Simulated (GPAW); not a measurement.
# Li2HN (R3m): the N K absorption edge, part 3 of 3

Aim: the near-edge shape at the N K edge of Li2HN (R3m), and what the core hole does to it.

GPAW 26.7.0; X-ray absorption from dipole matrix elements to empty bands, plane-wave PAW LDA.

So far. Step 5 (Spectrum with FCH, N atom 1): The hole costs E(hole) − E(ground) = 398.29 eV, and the lowest empty level of the hole cell on the spectrum's mesh lies at 3.18 eV, which puts the zero at 401.47 eV. One term is added: -7.76 eV, since the hole is spin-paired here and a spin-polarised one costs that much less in the free atom (computed apart). The photon energy is then 393.71 eV.

## 7. Supercell without a hole, the energy reference

Level of this step: plane-wave PAW DFT, LDA, self-consistent field (GPAW).

The cutoff changes for the next run, so it gets a reference energy of its own.

Input file scf.py:

```python
import numpy as np
from ase import Atoms
from ase.parallel import parprint, paropen
from gpaw import GPAW, PW, FermiDirac, Mixer, MixerDif, setup_paths
from gpaw.test import gen
setup_paths.insert(0, '.')
gen('N', name='nch1s', xcname='LDA', corehole=(1, 0, 0), write_xml=True)
from gpaw.mpi import world
world.barrier()

atoms = Atoms('N8Li16H8',
    cell=[[-7.20620342, 0, 0],
     [3.60310171, -6.24075522, 0],
     [3.60310171, 2.08025174, 6.06468245]],
    scaled_positions=[[0.024974, 0.012487, 0.037461],
     [0.524974, 0.512487, 0.537461],
     [0.524974, 0.012487, 0.537461],
     [0.024974, 0.012487, 0.537461],
     [0.524974, 0.512487, 0.037461],
     [0.524974, 0.012487, 0.037461],
     [0.024974, 0.512487, 0.037461],
     [0.024974, 0.512487, 0.537461],
     [0.252754, 0.126377, 0.379131],
     [0.752754, 0.626377, 0.879131],
     [0.752754, 0.126377, 0.879131],
     [0.252754, 0.126377, 0.879131],
     [0.752754, 0.626377, 0.379131],
     [0.752754, 0.126377, 0.379131],
     [0.252754, 0.626377, 0.379131],
     [0.252754, 0.626377, 0.879131],
     [0.71779, 0.358895, 0.076685],
     [0.21779, 0.858895, 0.576685],
     [0.21779, 0.358895, 0.576685],
     [0.71779, 0.358895, 0.576685],
     [0.21779, 0.858895, 0.076685],
     [0.21779, 0.358895, 0.076685],
     [0.71779, 0.858895, 0.076685],
     [0.71779, 0.858895, 0.576685],
     [0.911483, 0.4557415, 0.3672245],
     [0.411483, 0.9557415, 0.8672245],
     [0.411483, 0.4557415, 0.8672245],
     [0.911483, 0.4557415, 0.8672245],
     [0.411483, 0.9557415, 0.3672245],
     [0.411483, 0.4557415, 0.3672245],
     [0.911483, 0.9557415, 0.3672245],
     [0.911483, 0.9557415, 0.8672245]],
    pbc=True)
atoms.calc = calc = GPAW(legacy_gpaw=True, mode=PW(300), xc='LDA', setups={0: 'nch1s'},
    kpts={'size': (3, 3, 3), 'gamma': True}, occupations=FermiDirac(0.02),
    charge=0, mixer=Mixer(0.1, 5, 50), maxiter=150,
    convergence={'density': 0.0001}, txt='scf.txt')
energy = atoms.get_potential_energy() + calc.get_reference_energy()
ef = calc.get_fermi_level()
out = dict(energy=energy, fermi=ef, forces=atoms.get_forces().tolist())
parprint(f'all-electron energy {energy:.4f} eV, Fermi level {ef:.4f} eV')
ev = np.array([[calc.get_eigenvalues(k, s) for k in range(len(calc.get_ibz_k_points()))] for s in range(calc.get_number_of_spins())])
out['homo'], out['lumo'], out['counts'] = ev[ev < ef].max(), ev[ev > ef].min(), sorted(set((ev < ef).sum((0, 2)).tolist()))
out['filled'] = (ev[:, 0] < ef).sum(1).tolist()
import json
with paropen('out.json', 'w') as f:
    json.dump(out, f)
```

On the command line:

```console
$ OMP_NUM_THREADS=1 mpirun -n 4 gpaw python scf.py
```

Numbers of over 12 decimals in the logs are rounded to 6 here.

Log:

```text
Input parameters:
  convergence: {density: 0.0001}
  kpts: {gamma: True,
         size: (3, 3, 3)}
  maxiter: 150
  mixer: {backend: pulay,
          beta: 0.1,
          method: separate,
          nmaxold: 5,
          weight: 50}
  mode: {ecut: 300.0,
         name: pw}
  occupations: {fixmagmom: False,
                name: fermi-dirac,
                width: 0.02}
  setups: {0: nch1s}

Initialize ...

[...]
--------------------------------
2s(2) :    -0.676924     1.071713
*s    :     0.323076
2p(3) :    -0.265967     0.952074
*p    :     0.734033
*d    :     0.000000
--------------------------------

Diagonalizing with gridspacing h=0.050

state   all-electron     PAW
-------------------------------
2s:      -0.676924    -0.677975
2p:      -0.265967    -0.268121
*d:                    0.048644
*f:                    0.076426
-------------------------------
all-electron energy -15161.5466 eV, Fermi level 2.7156 eV
[key lines of the parts left out:]
Converged after 16 iterations.
Dipole moment: (4.024803, 2.390849, -31.028151) |e|*Ang
Free energy:   -103.778605
Fermi level: 2.71561
```

Wall time 14 s (4 MPI ranks of Arm Neoverse V2, shared host); peak memory 0.26 GiB.

Reference energy: -15161.547 eV with the cores included.

## 8. Spectrum with FCH, N atom 1

A test of how far the result depends on this setting.

Changed against the first core-hole run: cutoff (eV) to 300.

Input file xas.py:

```python
import numpy as np
from ase import Atoms
from ase.parallel import parprint, paropen
from gpaw import GPAW, PW, FermiDirac, Mixer, MixerDif, setup_paths
from gpaw.test import gen
setup_paths.insert(0, '.')
gen('N', name='fch1s', xcname='LDA', corehole=(1, 0, 1), write_xml=True)
from gpaw.mpi import world
world.barrier()

atoms = Atoms('N8Li16H8',
    cell=[[-7.20620342, 0, 0],
     [3.60310171, -6.24075522, 0],
     [3.60310171, 2.08025174, 6.06468245]],
    scaled_positions=[[0.024974, 0.012487, 0.037461],
     [0.524974, 0.512487, 0.537461],
     [0.524974, 0.012487, 0.537461],
     [0.024974, 0.012487, 0.537461],
     [0.524974, 0.512487, 0.037461],
     [0.524974, 0.012487, 0.037461],
     [0.024974, 0.512487, 0.037461],
     [0.024974, 0.512487, 0.537461],
     [0.252754, 0.126377, 0.379131],
     [0.752754, 0.626377, 0.879131],
     [0.752754, 0.126377, 0.879131],
     [0.252754, 0.126377, 0.879131],
     [0.752754, 0.626377, 0.379131],
     [0.752754, 0.126377, 0.379131],
     [0.252754, 0.626377, 0.379131],
     [0.252754, 0.626377, 0.879131],
     [0.71779, 0.358895, 0.076685],
     [0.21779, 0.858895, 0.576685],
     [0.21779, 0.358895, 0.576685],
     [0.71779, 0.358895, 0.576685],
     [0.21779, 0.858895, 0.076685],
     [0.21779, 0.358895, 0.076685],
     [0.71779, 0.858895, 0.076685],
     [0.71779, 0.858895, 0.576685],
     [0.911483, 0.4557415, 0.3672245],
     [0.411483, 0.9557415, 0.8672245],
     [0.411483, 0.4557415, 0.8672245],
     [0.911483, 0.4557415, 0.8672245],
     [0.411483, 0.9557415, 0.3672245],
     [0.411483, 0.4557415, 0.3672245],
     [0.911483, 0.9557415, 0.3672245],
     [0.911483, 0.9557415, 0.8672245]],
    pbc=True)
atoms.calc = calc = GPAW(legacy_gpaw=True, mode=PW(300), xc='LDA', setups={0: 'fch1s'},
    kpts={'size': (3, 3, 3), 'gamma': True}, occupations=FermiDirac(0.02),
    charge=0, mixer=Mixer(0.1, 5, 50), maxiter=150,
    convergence={'density': 0.0001}, txt='scf.txt')
energy = atoms.get_potential_energy() + calc.get_reference_energy()
ef = calc.get_fermi_level()
out = dict(energy=energy, fermi=ef, forces=atoms.get_forces().tolist())
parprint(f'all-electron energy {energy:.4f} eV, Fermi level {ef:.4f} eV')
ev = np.array([[calc.get_eigenvalues(k, s) for k in range(len(calc.get_ibz_k_points()))] for s in range(calc.get_number_of_spins())])
out['homo'], out['lumo'], out['counts'] = ev[ev < ef].max(), ev[ev > ef].min(), sorted(set((ev < ef).sum((0, 2)).tolist()))
out['filled'] = (ev[:, 0] < ef).sum(1).tolist()

from ase.units import Ha
from gpaw.xas import dipole_matrix_elements
nb = int(calc.get_number_of_electrons() / 2) + 165
top, nb = nb, nb + 8 + nb // 12
nscf = calc.fixed_density(kpts={'size': (3, 3, 3), 'gamma': True}, nbands=nb,
    convergence={'bands': top, 'eigenstates': 1e-5}, maxiter=60, txt='nscf.txt')
cell = atoms.cell.array
ops = [cell.T @ U.T @ np.linalg.inv(cell.T) for U in nscf.wfs.kd.symmetry.op_scc]
filled = [32]  # bands filled in the ground state, by spin
E = np.arange(-6, 34, 0.1)
fwhm = np.interp(E, [4, 25], [0.9, 3.5])
Y, X, zero, highest = 0, 0, 1e9, 1e9
for spin in range(nscf.get_number_of_spins()):
    wfs = nscf.wfs
    A = dipole_matrix_elements(wfs.setups[0])
    eps = np.zeros((wfs.kd.nibzkpts, nb))
    d = np.zeros((3, A.shape[1], wfs.kd.nibzkpts, nb), complex)
    for kpt in wfs.kpt_u:
        if kpt.s == spin and 0 in kpt.P_ani:
            eps[kpt.k] = kpt.eps_n * Ha
            d[:, :, kpt.k] = (kpt.weight * wfs.nspins / 2) ** 0.5 * np.inner(A, kpt.P_ani[0])
    world.sum(eps)
    world.sum(d)
    T = np.einsum('amkn,bmkn->abkn', d, d.conj()).real
    T = sum(np.einsum('ai,ijkn,bj->abkn', R, T, R) for R in ops) / len(ops)
    empty = np.ones_like(eps, bool) & (np.arange(nb) >= filled[spin])
    zero, highest = min(zero, eps[empty].min()), min(highest, eps[:, top - 1].min())
    lines = [(eps, T, empty)] if spin == 0 else lines + [(eps, T, empty)]
for eps, T, empty in lines:
    f = np.einsum('aakn->akn', T).reshape(3, -1)
    x = eps.ravel() - zero
    w = np.interp(x, E, fwhm) / 2.35482
    g = np.exp(-0.5 * ((E[:, None] - x) / w) ** 2) / (w * (2 * np.pi) ** 0.5)
    Y = Y + (f * empty.ravel()) @ g.T
    X = X + (f * ~empty.ravel()) @ g.T
out.update(E=E.round(2).tolist(), xas=Y.tolist(), xes=X.tolist(), zero=zero, valid=highest - zero, nk=len(eps), nb=nb)
for i in range(0, len(E), 10):
    parprint(f'{E[i]:7.2f}', *(f'{v:10.3e}' for v in Y[:, i]))
import json
with paropen('out.json', 'w') as f:
    json.dump(out, f)
```

On the command line:

```console
$ OMP_NUM_THREADS=1 mpirun -n 4 gpaw python xas.py
```

Log:

```text
Input parameters:
  convergence: {density: 0.0001}
  kpts: {gamma: True,
         size: (3, 3, 3)}
  maxiter: 150
  mixer: {backend: pulay,
          beta: 0.1,
          method: separate,
          nmaxold: 5,
          weight: 50}
  mode: {ecut: 300.0,
         name: pw}
  occupations: {fixmagmom: False,
                name: fermi-dirac,
                width: 0.02}
  setups: {0: fch1s}

Initialize ...

[...]
*p    :     0.074148
*d    :     0.000000
--------------------------------

Diagonalizing with gridspacing h=0.050

state   all-electron     PAW
-------------------------------
2s:      -1.332146    -1.333594
2p:      -0.925852    -0.929974
*d:                   -0.063788
*f:                   -0.013854
-------------------------------
all-electron energy -14756.7955 eV, Fermi level 2.4488 eV
[...]
32.00  5.954e-05  5.953e-05  4.450e-05
  33.00  6.213e-05  6.212e-05  4.939e-05
[key lines of the parts left out:]
Converged after 17 iterations.
Dipole moment: (4.165672, 2.677880, -31.951032) |e|*Ang
Free energy:   -115.767806
Fermi level: 2.44879
```

Wall time 75 s (4 MPI ranks); peak memory 0.29 GiB.

| E (eV) | first run | this run |
| --- | --- | --- |
| -2.0 | 0.00 | 0.00 |
| -1.0 | 0.00 | 0.00 |
| 0.0 | 0.42 | 0.19 |
| 1.0 | 1.61 | 1.58 |
| 2.0 | 1.03 | 0.82 |
| 3.0 | 1.12 | 1.15 |
| 4.0 | 1.31 | 0.80 |
| 5.0 | 1.82 | 2.04 |
| 6.0 | 1.28 | 1.25 |
| 7.0 | 1.64 | 1.75 |
| 8.0 | 1.11 | 1.34 |
| 9.0 | 0.64 | 0.94 |
| 10.0 | 0.41 | 0.55 |
| 11.0 | 0.34 | 0.33 |
| 12.0 | 0.57 | 0.46 |
| 13.0 | 0.84 | 0.72 |
| 14.0 | 1.11 | 0.95 |
| 15.0 | 1.22 | 1.16 |
| 16.0 | 1.08 | 1.17 |
| 17.0 | 0.89 | 1.01 |
| 18.0 | 0.72 | 0.85 |
| 19.0 | 0.58 | 0.69 |
| 20.0 | 0.54 | 0.60 |
| 21.0 | 0.53 | 0.57 |
| 22.0 | 0.50 | 0.55 |
| 23.0 | 0.47 | 0.51 |
| 24.0 | 0.46 | 0.49 |
| 25.0 | 0.46 | 0.48 |
| 26.0 | 0.46 | 0.48 |
| 27.0 | 0.45 | 0.46 |
| 28.0 | 0.44 | 0.45 |
| 29.0 | 0.45 | 0.44 |
| 30.0 | 0.46 | 0.45 |
| 31.0 | 0.49 | 0.47 |
| 32.0 | 0.53 | 0.50 |

The scaled spectrum changes by 20 % r.m.s. A shift of +0.2 eV leaves 11 %. The highest intensity below 16 eV goes from 4.6 eV (2.19) to 4.9 eV (2.04).

The photon energy of the zero moves by +6.30 eV.

## 9. What the core hole does

Both curves are counted from their own zero, so only the shift of weight within the empty states shows.

| E (eV) | no hole | FCH |
| --- | --- | --- |
| -2.0 | 0.00 | 0.00 |
| -1.0 | 0.00 | 0.00 |
| 0.0 | 0.03 | 0.42 |
| 1.0 | 0.54 | 1.61 |
| 2.0 | 1.30 | 1.03 |
| 3.0 | 0.46 | 1.12 |
| 4.0 | 1.19 | 1.31 |
| 5.0 | 1.33 | 1.82 |
| 6.0 | 1.31 | 1.28 |
| 7.0 | 2.10 | 1.64 |
| 8.0 | 1.78 | 1.11 |
| 9.0 | 1.02 | 0.64 |
| 10.0 | 0.49 | 0.41 |
| 11.0 | 0.43 | 0.34 |
| 12.0 | 0.56 | 0.57 |
| 13.0 | 0.62 | 0.84 |
| 14.0 | 0.90 | 1.11 |
| 15.0 | 1.20 | 1.22 |
| 16.0 | 1.33 | 1.08 |
| 17.0 | 1.23 | 0.89 |
| 18.0 | 0.94 | 0.72 |
| 19.0 | 0.77 | 0.58 |
| 20.0 | 0.73 | 0.54 |
| 21.0 | 0.67 | 0.53 |
| 22.0 | 0.60 | 0.50 |
| 23.0 | 0.57 | 0.47 |
| 24.0 | 0.55 | 0.46 |
| 25.0 | 0.53 | 0.46 |
| 26.0 | 0.49 | 0.46 |
| 27.0 | 0.47 | 0.45 |
| 28.0 | 0.46 | 0.44 |
| 29.0 | 0.45 | 0.45 |
| 30.0 | 0.45 | 0.46 |
| 31.0 | 0.47 | 0.49 |
| 32.0 | 0.49 | 0.53 |

With each curve scaled to its own mean, the area from −2 to 6 eV with the hole is 7.9 against 5.5, and the centre of weight from −1 to 20 eV moves by -1.1 eV: the hole pulls the absorber's empty states down.

## 10. Results

```
absorber and edge                               : N K, atom 1 of the ground-state input (counted from 1)
surroundings                                    : 1 H at 1.03 Å, 1 Li at 2.07 Å, 3 Li at 2.09 Å and 3 Li at 2.29 Å (distorted cubic, site symmetry 3m)
highest intensity below 16 eV                   : 4.6 eV above the zero, height 2.19
photon energy of the zero, with the added terms : 393.7 eV (raw 401.5 eV; LDA puts this hole about 4 eV below PBE, itself good to a few eV)
```

What this shows: The N K edge of atom 1, with 1 H at 1.03 Å, 1 Li at 2.07 Å, 3 Li at 2.09 Å and 3 Li at 2.29 Å (distorted cubic, site symmetry 3m), has its highest intensity of the first 16 eV at 4.6 eV above the zero, near 398 eV in photon energy (LDA puts this hole about 4 eV below PBE, itself good to a few eV), 2.2 times the mean level of the first 20 eV (Gaussian full width 0.9 eV up to 4 eV, rising linearly to 3.5 eV at 25 eV). With each curve scaled to its own mean, the area from −2 to 6 eV with the hole is 7.9 against 5.5, and the centre of weight from −1 to 20 eV moves by -1.1 eV: the hole pulls the absorber's empty states down. Changing the core hole from full to half alters the shape by 25 % r.m.s., so the choice matters here. Changing the cutoff (eV) to 300 alters the shape by 20 % r.m.s., a modest effect on the whole. At the N K edge of atom 1 polarisation matters most near 0.7 eV, where the curves differ by 5.5 on this scale. The mesh is coarse (0.41 Å⁻¹ between points), so small maxima may be mesh ripples. The structure is a computed Materials Project entry and may be a hypothetical form.

[Banner, clock and machine lines of the logs are left out without a mark of their own.]

[Logs are printed without paths, hosts, clocks, repeated set-up lines and the standing remarks that a program may print on its own settings, such as how far it seeks lower states.]

[Hosts, paths, dates, database ids (printed as entryN), source tags and the programs' standing remarks are cut or masked in the printed files.]

[Lists of maxima count a maximum above −3 eV only where it reaches 4 % of the highest in the window and stands out from its surroundings by 2 % of it (1.5 % where it reaches 55 %); shoulders and weaker maxima are passed over, and of the rest the first, up to two pre-edge ones and the few strongest are named.]
